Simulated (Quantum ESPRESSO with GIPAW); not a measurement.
# How well GIPAW (PBEsol) gives 27Al shifts

The shieldings are calculated: GIPAW with PBEsol, plane-wave PAW files from pslibrary 1.0.0 recipes, without spin-orbit coupling and without the macroscopic shape term, which differs by a few ppm between crystals (Quantum ESPRESSO with GIPAW, a patched development version). 

Measured isotropic shifts (zero at aqueous Al3+) beside calculated shieldings:

```
crystal  space group   site       geometry  measured δ (ppm)  σ_iso (ppm)                                                                                                    source
  Al2O3         R-3c   AlO6  atoms relaxed                16        530.4                                                         Groszewicz, Open Ceramics 5, 100083 (2021) (2021)
   AlAs        F-43m  AlAs4       as given               131        392.0                     Application of 27Al NMR Techniques to Structure Determination in Solids (1992) (1992)
  AlCl3         C2/m  AlCl6  atoms relaxed              -1.6        532.4                  Kejik et al., Inorg. Chem. (2024), doi:10.1021/acs.inorgchem.3c04035; PMC10848260 (2024)
   AlH3         R-3c   AlH6  atoms relaxed               5.8        554.9  Applications of Nuclear Magnetic Resonance to Metal Hydrogen Materials. Part II: High Reso (2008) (2008)
  AlPO4       P3_221   AlO4  atoms relaxed                45        507.3                                                                                         PMC5571217 (2017)
```

**Question.** What straight line links the two, and how large is the scatter?

Least squares over all points gives σ = 549.1 − 1.165 δ. Shifts read back from the line scatter by 9.7 ppm r.m.s. over a range of 133 ppm. The misses (ppm): Al2O3 +0.1, AlAs +3.8, AlCl3 +15.9, AlH3 -10.7, AlPO4 -9.1. The slope has a standard error of 0.1, so it can't be told from one, the value for an exact theory.

Wall times in the study that this comes from, which may hold more runs than are used here (PBEsol, cutoff 55 Ry), on shared hosts:

| program | run | formula | atoms | k-mesh | hardware | wall time |
| --- | --- | --- | --- | --- | --- | --- |
| Quantum ESPRESSO's pw.x | SCF | AlPO4 | 18 | 3×3×2 | 4 MPI ranks of Arm Neoverse V1 | 3.1 min |
| Quantum ESPRESSO's gipaw.x | NMR shieldings | AlPO4 | 18 | 3×3×2 | 4 MPI ranks of Arm Neoverse V1 | 18 min |
| Quantum ESPRESSO's pw.x | SCF | AlH3 | 8 | 8×8×8 | 4 MPI ranks of Arm Neoverse V2 | 14 s |
| Quantum ESPRESSO's gipaw.x | NMR shieldings | AlH3 | 8 | 8×8×8 | 4 MPI ranks of Arm Neoverse V2 | 2.4 min |
| Quantum ESPRESSO's pw.x | SCF | AlCl3 | 8 | 3×3×3 | 4 MPI ranks of Arm Neoverse V1 | 36 s |
| Quantum ESPRESSO's gipaw.x | NMR shieldings | AlCl3 | 8 | 3×3×3 | 4 MPI ranks of Arm Neoverse V1 | 7 min |
| Quantum ESPRESSO's pw.x | SCF | AlAs | 2 | 11×11×11 | 4 MPI ranks of Arm Neoverse V1 | 10 s |
| Quantum ESPRESSO's gipaw.x | NMR shieldings | AlAs | 2 | 11×11×11 | 4 MPI ranks of Arm Neoverse V1 | 2.1 min |
| Quantum ESPRESSO's pw.x | SCF | Al2O3 | 10 | 5×5×5 | 4 MPI ranks of Arm Neoverse V1 | 71 s |
| Quantum ESPRESSO's gipaw.x | NMR shieldings | Al2O3 | 10 | 5×5×5 | 4 MPI ranks of Arm Neoverse V1 | 6.3 min |

Each time is that of one step. Some steps read the files of earlier runs, which need not all be listed here.

[Logs are printed without paths, hosts, clocks, repeated set-up lines and the standing remarks that a program may print on its own settings, such as how far it seeks lower states.]

[Hosts, paths, dates, database ids (printed as entryN), source tags and the programs' standing remarks are cut or masked in the printed files.]

[This study's Quantum ESPRESSO runs used a patched development version (8.0dev).]
